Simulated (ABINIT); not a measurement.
Two runs on LiH (Fm-3m).

The database entry behind the starting cell differs from later determinations by our own check (the deuteride, about 0.2 % short), so it need not match the best structure at ambient conditions.

The structure is cubic, space group Fm-3m (No. 225). Conventional cell: a = 4.074 Å, b = 4.074 Å, c = 4.074 Å, α = 90.00°, β = 90.00°, γ = 90.00°. Li has 6 H at 2.04 Å nearest. H has 6 Li at 2.04 Å nearest. Farther neighbours are not listed.

```
Li H
1.0
     0.00000    2.03675    2.03675
     2.03675    0.00000    2.03675
     2.03675    2.03675    0.00000
Li H
1 1
Cartesian
  0.0000 0.0000 0.0000
  2.0368 2.0368 2.0368
```

The cell and positions come from the Crystallography Open Database and are kept as given unless a step says otherwise.

The first (ABINIT, G0W0 on PBE, norm-conserving files, 6×6×6 mesh, 127 bands, screening to 261.2 eV, Godby-Needs plasmon pole) moved the gap on the mesh from 3.02 eV to 4.96 eV.

**Question.** What gap does the second give (ABINIT, evGW0 on PBE, norm-conserving files, 6×6×6 mesh, 127 bands, screening to 261.2 eV, Godby-Needs plasmon pole, carried to self-consistency)?

5.31 eV, that is +0.36 eV from the first. Updating the levels in G widens the gap a little.

Measured cost of this study's runs, whether or not they are used above (ABINIT, PBE, LiH, 2 atoms, cutoff 33 Ha), all on 4 MPI ranks of Arm Neoverse V2, shared host:

| run | k-mesh | bands | screening cutoff | frequencies | runs | wall time |
| --- | --- | --- | --- | --- | --- | --- |
| SCF | 8×8×8 | – | – | – | 1 | 2.4 s |
| states at fixed density | 6×6×6 | 135 | – | – | 1 | 6 s |
| screening | 6×6×6 | 127 | 9.6 Ha | plasmon pole | 1 | 22 s |
| G0W0 self-energy | 6×6×6 | 127 | 9.6 Ha | plasmon pole | 1 | 11 s |
| evGW0 self-energy, one cycle | 6×6×6 | 127 | 9.6 Ha | plasmon pole | 4 | 4.9 min each |

Each time is that of one step. Some steps read the files of earlier runs, which need not all be listed here.

[Paths, hosts, dates, memory and timing lines, banners, echoed tables and standing remarks are left out of the program output.]

[Logs are printed without paths, hosts, clocks, repeated set-up lines and the standing remarks that a program may print on its own settings, such as how far it seeks lower states.]

[Runs of the session that timed out or met a known fault of the program may be left out.]

[Hosts, paths, dates, database ids (printed as entryN), source tags and the programs' standing remarks are cut or masked in the printed files.]

[G0W0 gaps are taken among the corrected bands and points alone; a level outside them can change the order at an edge.]

[Where the unnamed code stands beside ABINIT at settings called matched, ABINIT's density can come from a denser mesh and the files from another edition; pairs whose starting gaps differed by over 0.03 eV were left out, so agreement reads better than it is.]
